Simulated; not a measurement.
# Charge state +3 of V_N-Cd_Al in AlN (P6_3mc), part 2 of 2

Wanted: the geometry of V_N-Cd_Al at charge +3 in AlN (P6_3mc), and the states that it brings. We take a cell of 72 host atoms with 1 site emptied and Cd put on another atom's site.

Plane-wave PAW DFT, r2SCAN; relaxation and single points of a defect supercell at fixed charge in a uniform background.

So far: The starting structure; Relaxing the atoms, r2SCAN.

### Step 3. Single point on the relaxed structure

Level of this step: plane-wave PAW DFT, r2SCAN; single point of a charged defect supercell on the structure relaxed with r2SCAN; PAW set soft_1.

Defect states can disperse in a cell of this size, so the energy is taken again at a 2×2×2 shifted mesh, on the relaxed structure. This run also reports how far each state near the gap is spread, and the spin density at the nuclei.

The sampling is now a 2×2×2 shifted mesh.

File qp3_M1.point/input.yaml:

```yaml
crystal:
  checkpoint: "../qp3_M1.relax.run"
  host: checkpoint
total_charge: 3
basis:
  ecutwfc: 500
  xc_grid: 2
hamiltonian:
  xc: r2scan
  pseudopotentials: { kind: paw, paw: { folder: soft_1 } }
kpoints:
  mp_grid: { grid: [2, 2, 2], shift: [0.5, 0.5, 0.5] }
magnetization:
  spin_polarized: true
  initial_magnetization: 1
  spin_locking: { lock_magnetization: hard }
scf:
  occupations: { method: fermi_dirac, width: 0.01 }
  max_iter: 80
output:
  forces: true
  eigenvalues: true
  charged_corrections:
    epsilon: [4.49, 4.49, 4.72]
    static_epsilon: [8.15, 8.15, 9.65]
    defect_position: [0.666667, 0.5, 0.47]
  eigenstates: { localisation: true }
  populations: true
  efg: {}
checkpoint:
  read: "../qp3_M1.relax.run"
  write: "../qp3_M1.point.run"
  compress: false
  write_wavefunctions: false
  write_every: 100000
```

Run with:

```sh
$ dft run input.yaml --threads 8 --pin off --max-ram 15073MiB --backend cpu --events-out ev --progress --plain --runs-dir out
```

Numbers of over 12 decimals in the logs are rounded to 6 here.

Log:

```text
[...]
crystal.checkpoint: the structure is that of <dir>, a `relax` run, at its step 8: its result, under r2scan at a charge of 3 e; 71 atoms read, 0 with a starting moment; crystal.structure_sha256 for this input is
Cd: output.efg is read without spin–orbit coupling, which moves field gradients at and beside such atoms by some per cent and up to a factor of two; PAW files take it under magnetization.noncollinear and magnetization.spin_orbit
[...]
Crystal: 71 atoms, lattice volume = 748.907 Å³
Basis set: ecut = 500 eV, 18913 PW (Γ), exchange–correlation on 144×144×150 points (8 copies of the dense FFT grid, shifted against one another)
Bands: 220, of which v1, the nominal top of the filled ones, is band 149 counted from 1 (148 counted from 0)
Symmetry: 1 space group operations
[...]
k-points: 4 of 8 (time reversal used)
[...]
Stability of the state it starts from, as read at its close in the collinear treatment: not read, because the mixer in use, unlike msr1, does not test its closes by its own steps (another_mixer); its run was given moments
Starting moments: Σ|m| = 1 μB on 71 of 71 sites; this step starts from the density that it was given
[...]
SCF iter  11: F=-40784.284669 eV  HF=-40784.284669 eV  |F-HF|=3.06e-10  |Δ(HF+E_count)|=   4.70e-9  Δρ=7.71e-7 (↑5.67e-7 ↓7.71e-7)  dr2=9.40e-9  dr2_τ=1.12e-10  dr2_m=3.43e-10  M=1.000 μB ∫|m|=1.187 μB  ethr=1.11e-11  ⟨swp⟩=3.0  Hψ=3416  notcnv=0
SCF 1 converged in 11 iterations: F = -40784.284669 eV  dr2 = 9.40e-9
[...]
this state was not tested for a lower state beside it, because the mixer in use, unlike msr1, does not test its closes by its own steps (another_mixer; see scf.mixing.algorithm and scf.lower_state_search)
SCF converged after 11 iterations
Magnetization: 1.0000 μB (149.0000 up, 148.0000 down)
Absolute magnetization: 1.1917 μB (∫|ρ↑−ρ↓|, with the PAW one-centre terms)
[...]
Per-site moments (μB) at R_I (Å): [(-3.244547561063687e-6, 0.771618), (-4.0633112352820334e-5, 0.773920), (0.00635111, 0.742764), [... 68 left out ...]
Free energy (F): -40784.284669 eV
[...]
Internal energy: -40784.284669 eV  (E = F + TS)
E sigma→0 (E₀):  -40784.284669 eV
Entropy (-TS):   -0.000001 eV (-0.000 meV/atom)
Fermi energy:    7.175635 (↑ 7.802513, ↓ 7.175635) eV
[...]
--- Forces (eV/Å), atoms counted from 1 ---
  atom   1  Al     0.02143097    -0.03166348     0.00067412
  atom   2  Al     0.00311781     0.00335176    -0.02174508
  [... 23 atoms left out ...]
  atom  26  Al    -0.02088747     0.00718973    -0.02930872
  [... 6 atoms left out ...]
  atom  33  Al     0.02898580    -0.02826106    -0.02868283
  atom  34  Al    -0.02946257     0.01952931    -0.04727890
  [... 1 atom left out ...]
  atom  36  Al     0.04393775     0.00230580    -0.01194335
  [... 2 atoms left out ...]
  atom  39  N     -0.02594894     0.00671088     0.02433163
  [... 17 atoms left out ...]
  atom  57  Cd    -0.02987462     0.03888773     0.01040072
  atom  58  N      0.09208392    -0.07033424     0.00439458
  atom  59  N     -0.05384773     0.00146265    -0.00122175
  [... 3 atoms left out ...]
  atom  63  N     -0.04640994    -0.00459478     0.04478199
  [... 2 atoms left out ...]
  atom  66  N      0.04414315     0.01833076     0.00229991
  [... 5 atoms left out ...]
  max |Σ_I F_I| component: 2.94e-2 eV/Å
--- PAW observables at the nuclei: V_zz in 10²¹ V/m², potentials from the cell's mean, atoms counted from 1 ---
  [... 50 lines on atoms farther from the defect left out ...]
  atom  26  Al V_zz =    +9.643221   η = 0.1170   by run symmetry: allowed
            electrostatic potential = -1230.340474 V   contact ρ = 10110.137433 e/Å³   contact ρ_s (e/Å³): all electrons +0.001761, valence +0.001430
  [... 12 lines on atoms farther from the defect left out ...]
  atom  33  Al V_zz =    +7.661932   η = 0.0335   by run symmetry: allowed
[...]
atom  34  Al V_zz =    +9.633040   η = 0.1105   by run symmetry: allowed
[...]
atom  36  Al V_zz =    +1.330877   η = 0.3946   by run symmetry: allowed
[...]
atom  39  N  V_zz =    +1.129332   η = 0.8453   by run symmetry: allowed
[...]
atom  57  Cd V_zz =   +27.807293   η = 0.8212   by run symmetry: allowed
[...]
atom  58  N  V_zz =    +4.064039   η = 0.1794   by run symmetry: allowed
[...]
atom  59  N  V_zz =    +1.163926   η = 0.4677   by run symmetry: allowed
[...]
atom  63  N  V_zz =    +7.758727   η = 0.0852   by run symmetry: allowed
[...]
atom  66  N  V_zz =    +4.725269   η = 0.1826   by run symmetry: allowed
[...]
F Makov-Payne    = n/a  (the rows are of the electrons' constant alone; dft place-levels tells what screens the charge)
[...]
--- Band table (eV; the first three rows and the last of 8) ---
[...]
[... further k-points left out ...]
--- Löwdin populations: 71 sites ---
  site symbol       q [e]    m [muB]
     0     Al      1.8244    -0.0009
     1     Al      1.8181    -0.0013
  [... 23 atoms left out ...]
    25     Al      1.8524    -0.0011
  [... 6 atoms left out ...]
    32     Al      1.8575    -0.0020
    33     Al      1.8520    -0.0021
  [... 1 atom left out ...]
    35     Al      1.8687    -0.0093
  [... 2 atoms left out ...]
    38      N      6.0270     0.0010
  [... 17 atoms left out ...]
    56     Cd     18.4892     0.0055
    57      N      6.0758     0.1312
    58      N      6.0456     0.0206
  [... 3 atoms left out ...]
    62      N      5.9533     0.3842
  [... 2 atoms left out ...]
    65      N      6.0550     0.1817
  [... 5 atoms left out ...]
  spilling = 0.008135 (of n_electrons = 297.000000)
```

Run time: 85 s. Hardware: 8 threads of Arm Neoverse V2, shared host; peak memory 7.4 GiB; 10 min of CPU time.

Under r2SCAN at a 2×2×2 shifted mesh the largest force component on this structure is 0.09 eV/Å.

From eigenstates.tsv, first k-point; energies on the run's zero. The participation number counts the atoms that a state is spread over, of 71; bands count from 0.

```
spin  band  energy (eV)  occupation  participation  largest share on  share
down   142        6.522        1.00           34.2               N67   0.08
down   143        6.594        1.00           39.0               N66   0.05
down   144        6.668        1.00           34.7               N23   0.06
down   145        6.759        1.00           35.3               N15   0.05
down   146        6.808        1.00           34.4               N54   0.05
down   147        7.048        1.00            9.4               N58   0.25
down   148        7.329        0.00            9.5               N63   0.25
down   149        8.908        0.00            9.5              Cd57   0.24
down   150       12.202        0.00            9.8              Al26   0.26
down   151       12.388        0.00           10.9              Al34   0.24
down   152       12.565        0.00           26.5              Al33   0.11
  up   143        6.519        1.00           34.7               N54   0.07
  up   144        6.592        1.00           36.4               N66   0.06
  up   145        6.678        1.00           34.5               N23   0.07
  up   146        6.768        1.00           36.3               N43   0.05
  up   147        6.830        1.00           13.9               N58   0.21
  up   148        6.915        1.00           26.6               N66   0.11
  up   149        8.840        0.00            9.0              Cd57   0.25
  up   150       12.168        0.00            9.9              Al26   0.25
  up   151       12.353        0.00            9.8              Al34   0.26
  up   152       12.534        0.00           24.9              Al33   0.13
  up   153       12.713        0.00           33.4              Al34   0.09
```

Under r2SCAN at the first k-point of a 2×2×2 shifted mesh, the highest filled state is spin down, spread over 9 of 71 atoms, and the lowest empty one, 0.28 eV above it, is spin down, spread over 10 of 71 atoms.

Löwdin populations of the atoms near the centre, and their excess over far atoms of the same element, which can also hold differences between inequivalent host sites (the log counts sites from 0):

```
atom  distance from the centre (Å)  electrons  excess
Cd57                          0.87     18.489       -
 N58                          2.56      6.076   0.028
 N66                          2.56      6.055   0.007
 N63                          2.61      5.953  -0.095
Al34                          2.73      1.852   0.016
Al26                          2.74      1.852   0.017
 N59                          2.94      6.046  -0.003
Al33                          2.99      1.858   0.022
```

The largest moments in the atoms' spheres: N63 0.26, N66 0.12, N58 0.09, N62 0.05, Cd57 0.04, N70 0.04 μB.

Isotropic hyperfine couplings from the contact spin densities (Fermi contact term with core polarisation, no dipolar part), the largest:

```
atom  isotope  distance from the centre (Å)  contact spin density (e/Å³)  A (MHz)
Cd57    111Cd                          0.87                        -4.17    588.7
Al60     27Al                          3.72                      -0.0972    -16.8
 N63      14N                          2.61                        0.335     16.0
Al68     27Al                          3.72                      -0.0921    -15.9
Al36     27Al                          3.05                      -0.0794    -13.7
Al65     27Al                          3.30                      -0.0481     -8.3
Al64     27Al                          3.29                      -0.0448     -7.7
Al18     27Al                          3.90                      -0.0376     -6.5
 N66      14N                          2.56                        0.121      5.8
Al49     27Al                          3.30                      -0.0311     -5.4
```

From the caveats of place-levels on the r2SCAN run of this state at a 2×2×2 shifted mesh, each cut to its opening words:

- charge +3 (1 μB): it parts from the run at its places by a charge that spreads by about 1.5 Å along one vector (1.4 Å or more is wide), by its potential at epsilon [4.49, 4.49, [...]
- charge +3 (1 μB): a band-filling correction moves a carrier to the host's band edge, which changes its energy by -0.605 eV
- charge +3 (1 μB): its alignment with the host at atomic sites is doubtful: the mean over the far sites moves by -0.0863 eV from their farther parts to their nearer, more than [...]
- charge +3 (1 μB): the far atoms show a dipole or second moment of the defect's charge, for which the correction takes or leaves out 0.112 eV: further moments aren't read, and [...]
- charge +3 (1 μB): flagged: stability check not made

### Step 4. What came out

```json
{
 "charge": "+3",
 "total moment": "1.00 μB, locked in the input",
 "energy gained in the first finished relaxation of this state as set up": "5.45 eV, from the randomly displaced start",
 "largest displacement from the ideal sites": "0.66 Å",
 "atoms nearest to the centre": "Cd 0.87, N 2.56, N 2.56, N 2.61, Al 2.73, Al 2.74 Å",
 "highest filled state at the first k-point": "spin down, spread over 9 of 71 atoms",
 "lowest empty state at the first k-point": "0.28 eV above it, spin down, spread over 10 of 71 atoms",
 "largest moment in an atom's sphere": "0.26 μB on N63"
}
```

In words: At charge +3 the cell relaxes by 5.45 eV from its start (a figure that depends in part on that start) in its first finished relaxation; after the last one (r2SCAN) atoms stand up to 0.66 Å from the ideal sites; at the first k-point the highest filled state is spread over 9 of 71 atoms and the lowest empty one lies 0.28 eV above it. place-levels (r2SCAN) holds charge +3 at 1 μB, and puts (+3/+2) at -0.06 eV (with band filling) above the valence top, with a gap of 4.88 eV. The energy fell by 5.453 eV from the randomly displaced start; against the sites as typed, Al33 ends farthest off, by 0.66 Å, once the mean shift is taken out. Against a neutral run at the same places, place-levels reads the difference in charge as wide (1.45 Å where it is widest against the cell, wide from 1.40 Å); the carrier so read can be that of either run. Under r2SCAN at a 2×2×2 shifted mesh, the place-levels run that reads this state adds a band-filling term of -0.60 eV, which it does where it finds carriers beyond a band edge of the host. Keep in mind: r2SCAN makes the gap too small and tends to spread out bound carriers; spin–orbit coupling, which can matter with heavy atoms, is left out.

[Logs are printed without paths, hosts, clocks, repeated set-up lines and the standing remarks that a program may print on its own settings, such as how far it seeks lower states.]

[Hosts, paths, dates, database ids (printed as entryN), source tags and the programs' standing remarks are cut or masked in the printed files.]

[A defect's name tells the site on which it was built; relaxed atoms can leave that site.]

[For some hosts the program warned that the k-mesh of the response run may be too coarse for force constants and the static dielectric constant; such warnings are not shown here.]
